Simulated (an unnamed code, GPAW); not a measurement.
## Accuracy in the optics of Ga2SeS (model structure)

How far do the settings move the optical read-outs of Ga2SeS (model structure)? The structure is a model built here, which may or may not match a known phase. The cell is first relaxed with the unnamed code.

Calculated with GPAW 26.7.0; DFT, LDA, plane-wave PAW (GPAW data sets), scalar-relativistic, RPA, optical limit.

### 1. The structure

The cell holds 4 atoms: 1 Se, 2 Ga and 1 S. Cell: a = 3.711 Å, b = 3.711 Å, c = 33.206 Å, α = 90.0°, β = 90.0°, γ = 60.0°. The S of the upper face replaced by Se in a single layer of GaS. Vacuum lies along c. The height across the vacuum is the one that the program set for its solve, not the one typed.

### 2. Relaxation

The structure was built or cut out here, so it is relaxed before any spectrum is computed.

This step: DFT, LDA, plane-wave PAW, default files, scalar-relativistic, relaxation (unnamed code).

input.yaml

```yaml
crystal:
  lattice:
    - [3.7108056384, -5.8e-09, 0.0]
    - [1.8554028242, 3.2136519485, 0.0]
    - [0.0, 0.0, 20.56739631]
  atoms:
    - { symbol: Se, position: [0.0, 0.0, 0.61433657] }
    - { symbol: Ga, position: [0.6666666667, 0.6666666667, 0.56098839] }
    - { symbol: Ga, position: [0.6666666667, 0.6666666667, 0.43901161] }
    - { symbol: S, position: [0.3333333333, 0.3333333333, 0.38566343] }
  periodic: [true, true, false]
kpoints:
  mp_grid: { grid: [7, 7, 1] }
scf:
  occupations: { method: fermi_dirac, width: 0.05 }
hamiltonian:
  xc: lda
output:
  forces: true
  stress: true
relax:
  f_tol: 0.02
  max_steps: 50
  cell: {}
```

On the command line:

```
dft run input.yaml --threads 1 --pin off --max-ram 4096MiB --backend cpu --events-out ev --progress --plain --runs-dir out
```

Numbers of over 12 decimals in the logs are rounded to 6 here.

Log:

```text
[...]
cell:  # Å, volume = 378.8512 Å³
    - [3.629593, -5.660106195895766e-9, 0]
    - [1.814797, 3.143320, 0]
    - [0, 0, 33.206422]
  atoms:
    - { symbol: Se, position: [-2.7749803282085064e-17, 2.35604993060179e-18, 0.380621] }
    - { symbol: Ga, position: [0.666667, 0.666667, 0.344579] }
    - { symbol: Ga, position: [0.666667, 0.666667, 0.272320] }
    - { symbol: S, position: [0.333333, 0.333333, 0.241241] }
[key lines of the parts left out:]
SCF converged after 8 iterations
Free energy (F): -13668.970683 eV
Fermi energy:    -5.033491 eV
P = ½ c Tr σ = 0.0121 N/m
```

Run time: 33 s. Hardware: 1 thread of Arm Neoverse V2, shared host; peak memory 0.46 GiB.

With the open boundary the program solves in a cell lengthened to 33.2 Å along the normal; volumes below are of that cell.

Relaxation path:

```csv
step,energy less that of the first step (eV),largest force component (eV/Å),volume (Å³)
1,0.0000,1.1264,395.99
2,-0.1239,0.1677,385.16
3,-0.1303,0.0773,380.71
4,-0.1310,0.0039,378.85
5*,-0.1303,0.0041,378.85
```

Relaxation steps marked * repeat the geometry before them on a plane-wave basis chosen anew for their cell, so energy and pressure can jump there.

Forces are held to the 6 operations that the run works with; a distortion that breaks them can't arise in this run.

```csv
cell as run,before,after,change
a (Å),3.711,3.630,-2.2 %
b (Å),3.711,3.630,-2.2 %
```

The atoms that moved most (Å, along periodic axes as changes of fractional coordinates times the final cell, across vacuum about the mean position):

```csv
atom,dx,dy,dz,length
Ga2,0.000,0.000,-0.096,0.096
S4,0.000,0.000,0.079,0.079
Ga3,0.000,0.000,0.013,0.013
```

The relaxed structure:

```cif
data_structure
_symmetry_space_group_name_H-M 'P 1'
_symmetry_Int_Tables_number 1
_cell_length_a 3.6296
_cell_length_b 3.6296
_cell_length_c 33.2064
_cell_angle_alpha 90.000
_cell_angle_beta 90.000
_cell_angle_gamma 60.000
_cell_volume 378.85
loop_
_atom_site_label
_atom_site_type_symbol
_atom_site_fract_x
_atom_site_fract_y
_atom_site_fract_z
_atom_site_occupancy
Se1 Se 0.00000 0.00000 0.38062 1
Ga2 Ga 0.66667 0.66667 0.34458 1
Ga3 Ga 0.66667 0.66667 0.27232 1
S4 S 0.33333 0.33333 0.24124 1
```

The relaxation ends with a largest force component of 0.0041 eV/Å.

### 3. Ground state

The self-consistent density comes first; it also tells whether there is a gap, which decides the occupations and the need for a Drude term.

This step: DFT, LDA, plane-wave PAW (GPAW data sets), scalar-relativistic, ground state (GPAW 26.7.0).

The cell differs from the one that the last finished run ended in (c 33.206 → 20.567 Å).

gs.py

```python
from ase import Atoms
from ase.dft.bandgap import bandgap
from gpaw import GPAW, PW, FermiDirac

atoms = Atoms(['Se', 'Ga', 'Ga', 'S'],
              cell=[[3.629593236629, -0.000000005679, 0.000000000000],
                    [1.814796623233, 3.143319945485, 0.000000000000],
                    [0.000000000000, 0.000000000000, 20.567396310000]],
              scaled_positions=[[1.000000000000, 0.000000000000, 0.612514997000],
                                [0.666666666667, 0.666666666667, 0.554324836600],
                                [0.666666666667, 0.666666666667, 0.437661226400],
                                [0.333333333333, 0.333333333333, 0.387485003000]],
              pbc=[True, True, False])
atoms.calc = GPAW(mode=PW(400), xc='LDA', kpts={'size': (7, 7, 1), 'gamma': True},
                  occupations=FermiDirac(0.05), maxiter=150, txt='gs.txt')
print('energy (eV)', atoms.get_potential_energy())
print('Fermi level (eV)', atoms.calc.get_fermi_level())
print('valence electrons', atoms.calc.get_number_of_electrons())
print('gap (eV)', bandgap(atoms.calc, output=None)[0])
print('direct gap (eV)', bandgap(atoms.calc, direct=True, output=None)[0])
atoms.calc.write('gs.gpw')
```

On the command line:

```
OMP_NUM_THREADS=1 python gs.py
```

Log:

```text
__  _  _
 | _ |_)|_||  |
 |__||  | ||/\| - 26.7.0

Versions:
  Python: 3.12.14
  ASE:    3.29.0
  Numpy:  2.5.5
  Scipy:  1.18.1
  Libxc:  7.0.0

Input parameters:
  mode=PW(ecut=400.0),
  kpts=MonkhorstPack(size=(7, 7, 1), gamma=True),
  maxiter=150,
  occupations=Occupations(name='fermi-dirac', width=0.05, fixmagmom=False),
  xc=XC(name='LDA')

Diagonalizing LCAO Hamiltonian
Converting LCAO to pw mode

[...]
|         13 |         3.290 |     0.000 |
|         14 |         3.404 |     0.000 |

Gap: 2.241 eV
Transition (v -> c):
  (s=0, k=1, n=8, [0.14, 0.14, 0.00]) -> (s=0, k=0, n=9, [0.00, 0.00, 0.00])
Direct/indirect transitions are different
Direct gap: 2.366 eV
Transition at: (s=0, k=0, n=8, [0.00, 0.00, 0.00])
vacuum-level: 3.824  # V

--- standard output ---
energy (eV) -18.202667
Fermi level (eV) -1.245850
valence electrons 18.0
gap (eV) 2.240791
direct gap (eV) 2.365926
[key lines of the parts left out:]
Converged in 13 steps
Free energy:     -18.202667
dipole moment: (-18.168972, -10.489861, 0.020256)  # |e|*Ang
```

Numbers from this step:

```
energy                 : -18.20 eV
Fermi energy           : -1.246 eV
gap on the k-mesh      : 2.241 eV
direct gap on the mesh : 2.366 eV
electrons              : 18
```

There is a gap, 2.24 eV on this mesh (points off the mesh can give less), so no carriers' term is needed.

### 4. Bands for the response

At the fixed density, many empty bands are solved on the mesh of the response, since the spectrum sums over them.

This step: DFT, LDA, plane-wave PAW (GPAW data sets), scalar-relativistic, bands at fixed density (GPAW 26.7.0).

nscf.py

```python
from ase.dft.bandgap import bandgap
from gpaw import GPAW, FermiDirac

calc = GPAW('gs.gpw').fixed_density(kpts={'size': (20, 20, 1), 'gamma': True}, nbands=58, convergence={'bands': 52},
                                    occupations=FermiDirac(0.001), txt='nscf.txt')
print('gap (eV)', bandgap(calc, output=None)[0])
print('direct gap (eV)', bandgap(calc, direct=True, output=None)[0])
print('top band over the Fermi level (eV)', min(calc.get_eigenvalues(kpt=k)[51] for k in range(len(calc.get_ibz_k_points()))) - calc.get_fermi_level())
calc.write('full.gpw', mode='all')
```

On the command line:

```
OMP_NUM_THREADS=1 python nscf.py
```

Log:

```text
Diagonalizing LCAO Hamiltonian
Converting LCAO to pw mode
convergence criteria:
- Maximum integral of absolute [eigenst]ate change: 4e-08 eV^2 / valence electron
maximum number of iterations: 150

SCF iterations
|iter     |      energy | eigst |  dens |
|iter:   1||             | +3.62 |       |
|iter:   2||             | +2.27 |       |
|iter:   3||             | +1.27 |       |
[...]
|iter:  13||             | -6.69 |       |
|iter:  14||             | -7.22 |       |
|iter:  15||             | -7.56c|       |
SCF steps: 15
  __  _  _
 | _ |_)|_||  |
 |__||  | ||/\| - 26.7.0

Versions:
  Python: 3.12.14
  ASE:    3.29.0
  Numpy:  2.5.5
  Scipy:  1.18.1
  Libxc:  7.0.0

Input parameters:
  mode=PW(ecut=400.0),
  convergence={'bands': 52},
  gpts=array([18, 18, 96]),
  kpts=MonkhorstPack(size=(20, 20, 1), gamma=True),
  maxiter=150,
  nbands=58,
  occupations=Occupations(name='fermi-dirac', width=0.001, fixmagmom=False),
  parallel={},
  xc=XC(name='LDA')

--- standard output ---
gap (eV) 2.230035
direct gap (eV) 2.365926
top band over the Fermi level (eV) 17.741337
```

Read-outs, printed or worked out from the files:

- gap on the k-mesh: 2.230 eV

### 5. Dielectric function, RPA

Local fields let the induced charge screen the field inside the cell, which as a rule lowers ε, most along directions where the density is uneven.

This step: DFT, LDA, plane-wave PAW (GPAW data sets), scalar-relativistic, RPA, optical limit (GPAW 26.7.0).

df.py

```python
from gpaw.response.df import DielectricFunction

df = DielectricFunction('full.gpw', frequencies={'type': 'nonlinear', 'domega0': 0.03, 'omega2': 8},
                        ecut=50,
                        eta=0.05,
                        nbands=52,
                        truncation='2D',
                        txt='df.txt')
for direction in ['x', 'z']:
    df.get_polarizability(xc='RPA', direction=direction, filename=f'df_{direction}.csv')
```

On the command line:

```
OMP_NUM_THREADS=1 python df.py
```

Log:

```text
Using integrator: PointIntegrator
NonLinearFrequencyDescriptor(from 0.000 to 35.033 eV, 416 points)
Nonperiodic BCs:  [False False  True]
Using integrator: PointIntegrator
NonLinearFrequencyDescriptor(from 0.000 to 35.033 eV, 416 points)
Nonperiodic BCs:  [False False  True]

Calculating chi0 body with:
    Ground state adapter containing:
    Number of spins: 1
    Number of kpoints: 400
    Number of irreducible kpoints: 44
    Number of completely occupied states: 9
    Number of partially occupied states: 9

    Linear response parametrization:
    q_c: [0.0, 0.0, 0.0]
[...]
Calculating chi0 optical extensions with:
    Ground state adapter containing:
    Number of spins: 1
    Number of kpoints: 400
    Number of irreducible kpoints: 44
    Number of completely occupied states: 9
    Number of partially occupied states: 9

    Linear response parametrization:
    Number of frequency points: 416
    Planewave cutoff: 50.0
    Number of bands: 52
    Number of planewaves: 179
    Broadening (eta): 0.05
Integrating chi0 head and wings.

Symmetries of q_c:
    Direct symmetries (Uq -> q): 6
    Indirect symmetries (TUq -> q): 6
In total 12 allowed symmetries.

44 groups of equivalent kpoints. 89.0% reduction.

Integral kind: spectral function wings
```

This step gave:

| Property | Result |
| --- | --- |
| static polarisability along x | 3.819 Å |

The absorbance of the free sheet, E ∥ x has structure finer than the step of the table below, so its rows give means over 0.5 eV, whole bins alone (the curve runs from 0 to 15.0 eV). Peaks (eV: height): 4.11: 14.8, 4.93: 25.3, 6.02: 22.8, 6.99: 15.4, 7.67: 12.3.

Sum at mesh points, not converged in k; values under the direct gap are tails of Lorentzian lines. Absorbance of the free sheet, E ∥ x against photon energy; means over each step:

```csv
photon energy (eV),"absorbance of the free sheet, E ∥ x (%)"
0.5,0.00284
1.0,0.0118
1.5,0.0319
2.0,0.0946
2.5,0.789
3.0,2.52
3.5,5.54
4.0,12.0
4.5,13.2
5.0,23.0
5.5,22.7
6.0,21.6
6.5,16.8
7.0,13.2
7.5,10.8
8.0,9.71
8.5,7.66
9.0,6.99
9.5,7.41
10.0,7.37
10.5,7.38
11.0,7.39
11.5,6.95
12.0,5.45
12.5,4.74
13.0,3.82
13.5,3.27
14.0,3.04
14.5,2.91
```

### 6. Broadening, 0.02 eV

The broadening is typed; it stands in for lifetimes and for the finite mesh, and it sets peak heights.

df.py

```python
from gpaw.response.df import DielectricFunction

df = DielectricFunction('full.gpw', frequencies={'type': 'nonlinear', 'domega0': 0.03, 'omega2': 8},
                        ecut=50,
                        eta=0.02,
                        nbands=52,
                        truncation='2D',
                        txt='df.txt')
for direction in ['x']:
    df.get_polarizability(xc='RPA', direction=direction, filename=f'df_{direction}.csv')
```

On the command line:

```
OMP_NUM_THREADS=1 python df.py
```

Log:

```text
Using integrator: PointIntegrator
NonLinearFrequencyDescriptor(from 0.000 to 35.033 eV, 416 points)
Nonperiodic BCs:  [False False  True]
Using integrator: PointIntegrator
NonLinearFrequencyDescriptor(from 0.000 to 35.033 eV, 416 points)
Nonperiodic BCs:  [False False  True]

Calculating chi0 body with:
    Ground state adapter containing:
    Number of spins: 1
    Number of kpoints: 400
    Number of irreducible kpoints: 44
    Number of completely occupied states: 9
    Number of partially occupied states: 9

    Linear response parametrization:
    q_c: [0.0, 0.0, 0.0]
[...]
Calculating chi0 optical extensions with:
    Ground state adapter containing:
    Number of spins: 1
    Number of kpoints: 400
    Number of irreducible kpoints: 44
    Number of completely occupied states: 9
    Number of partially occupied states: 9

    Linear response parametrization:
    Number of frequency points: 416
    Planewave cutoff: 50.0
    Number of bands: 52
    Number of planewaves: 179
    Broadening (eta): 0.02
Integrating chi0 head and wings.

Symmetries of q_c:
    Direct symmetries (Uq -> q): 6
    Indirect symmetries (TUq -> q): 6
In total 12 allowed symmetries.

44 groups of equivalent kpoints. 89.0% reduction.

Integral kind: spectral function wings
```

The absorbance of the free sheet has structure finer than the step of the table below, so its rows give means over 0.5 eV, whole bins alone (the curve runs from 0 to 15.0 eV). Peaks (eV: height): base run 4.11: 14.8, 4.93: 25.3, 6.02: 22.8, 6.99: 15.4, 7.67: 12.3; broadening, 0.02 eV 3.85: 14.7, 4.11: 17.0, 4.33: 13.4, 4.93: 28.1, 6.02: 23.5, 6.39: 22.8, 6.99: 17.0.

The runs together. Absorbance of the free sheet against photon energy; means over each step:

```csv
photon energy (eV),base run (%),"broadening, 0.02 eV (%)"
0.5,0.00284,0.00114
1.0,0.0118,0.00472
1.5,0.0319,0.0128
2.0,0.0946,0.0384
2.5,0.789,0.732
3.0,2.52,2.47
3.5,5.54,5.34
4.0,12.0,12.2
4.5,13.2,12.9
5.0,23.0,23.6
5.5,22.7,23.0
6.0,21.6,21.8
6.5,16.8,16.5
7.0,13.2,13.2
7.5,10.8,10.7
8.0,9.71,9.61
8.5,7.66,7.57
9.0,6.99,6.83
9.5,7.41,7.39
10.0,7.37,7.32
10.5,7.38,7.33
11.0,7.39,7.40
11.5,6.95,7.01
12.0,5.45,5.38
12.5,4.74,4.72
13.0,3.82,3.75
13.5,3.27,3.21
14.0,3.04,2.98
14.5,2.91,2.89
```

The static polarisability stays at 3.82 Å.

### 7. Tetrahedron sum

Another way to do the sum over the zone.

df.py, as its differences from that of step 6:

```diff
@@ -4,5 +4,6 @@
                         ecut=50,
-                        eta=0.02,
+                        eta=0.05,
                         nbands=52,
                         truncation='2D',
+                        integrationmode='tetrahedron integration',
                         txt='df.txt')
```

On the command line:

```
OMP_NUM_THREADS=1 python df.py
```

Log:

```text
Using integrator: TetrahedronIntegrator

--- standard output ---
[traceback left out]
ValueError: The ground state k-point grid does not include all vertices of the IBZ. Please use optimal_monkhorst_pack_grid(..., contains_ibz_vertices=True) from gpaw.bztools to generate your k-point grid.
```

The run ended with an error.

The program's message: “ValueError: The ground state k-point grid does not include all vertices of the IBZ. Please use optimal_monkhorst_pack_grid(..., contains_ibz_vertices=True) from gpaw.bztools to generate your k-point g …”

### 8. Scissors of 1.5 eV

A scissors shift moves all empty bands up rigidly, as a cheap stand-in for the quasiparticle correction.

df.py, as its differences from that of step 7:

```diff
@@ -7,3 +7,3 @@
                         truncation='2D',
-                        integrationmode='tetrahedron integration',
+                        eshift=1.5,
                         txt='df.txt')
```

On the command line:

```
OMP_NUM_THREADS=1 python df.py
```

Log:

```text
Using integrator: PointIntegrator
NonLinearFrequencyDescriptor(from 0.000 to 35.033 eV, 416 points)
Nonperiodic BCs:  [False False  True]
Using integrator: PointIntegrator
NonLinearFrequencyDescriptor(from 0.000 to 35.033 eV, 416 points)
Nonperiodic BCs:  [False False  True]

Calculating chi0 body with:
    Ground state adapter containing:
    Number of spins: 1
    Number of kpoints: 400
    Number of irreducible kpoints: 44
    Number of completely occupied states: 9
    Number of partially occupied states: 9

    Linear response parametrization:
    q_c: [0.0, 0.0, 0.0]
[...]
Calculating chi0 optical extensions with:
    Ground state adapter containing:
    Number of spins: 1
    Number of kpoints: 400
    Number of irreducible kpoints: 44
    Number of completely occupied states: 9
    Number of partially occupied states: 9

    Linear response parametrization:
    Number of frequency points: 416
    Planewave cutoff: 50.0
    Number of bands: 52
    Number of planewaves: 179
    Broadening (eta): 0.05
Integrating chi0 head and wings.

Symmetries of q_c:
    Direct symmetries (Uq -> q): 6
    Indirect symmetries (TUq -> q): 6
In total 12 allowed symmetries.

44 groups of equivalent kpoints. 89.0% reduction.

Integral kind: spectral function wings
```

Numbers from this step:

| Property | Result |
| --- | --- |
| static polarisability along x | 3.005 Å |

The absorbance of the free sheet has structure finer than the step of the table below, so its rows give means over 0.5 eV, whole bins alone (the curve runs from 0 to 15.0 eV). Peaks (eV: height): base run 4.11: 14.8, 4.93: 25.3, 6.02: 22.8, 6.99: 15.4, 7.67: 12.3; scissors of 1.5 eV 5.61: 18.8, 6.44: 29.9, 8.45: 18.4, 9.15: 14.5.

The runs together. Absorbance of the free sheet against photon energy; means over each step:

```csv
photon energy (eV),base run (%),scissors of 1.5 eV (%)
0.5,0.00284,0.00117
1.0,0.0118,0.00462
1.5,0.0319,0.0111
2.0,0.0946,0.0219
2.5,0.789,0.0403
3.0,2.52,0.0744
3.5,5.54,0.176
4.0,12.0,1.26
4.5,13.2,3.72
5.0,23.0,7.69
5.5,22.7,15.7
6.0,21.6,16.8
6.5,16.8,27.7
7.0,13.2,27.1
7.5,10.8,25.6
8.0,9.71,19.9
8.5,7.66,15.6
9.0,6.99,12.9
9.5,7.41,11.4
10.0,7.37,9.01
10.5,7.38,8.17
11.0,7.39,8.60
11.5,6.95,8.54
12.0,5.45,8.51
12.5,4.74,8.50
13.0,3.82,7.96
13.5,3.27,6.24
14.0,3.04,5.40
14.5,2.91,4.36
```

The static polarisability goes from 3.82 to 3.00 Å.

(Continued in part 2 of 2.)

[Machine, clock and banner lines and Python warnings are left out of the logs.]

[Logs are printed without paths, hosts, clocks, repeated set-up lines and the standing remarks that a program may print on its own settings, such as how far it seeks lower states.]

[Hosts, paths, dates, database ids (printed as entryN), source tags and the programs' standing remarks are cut or masked in the printed files.]
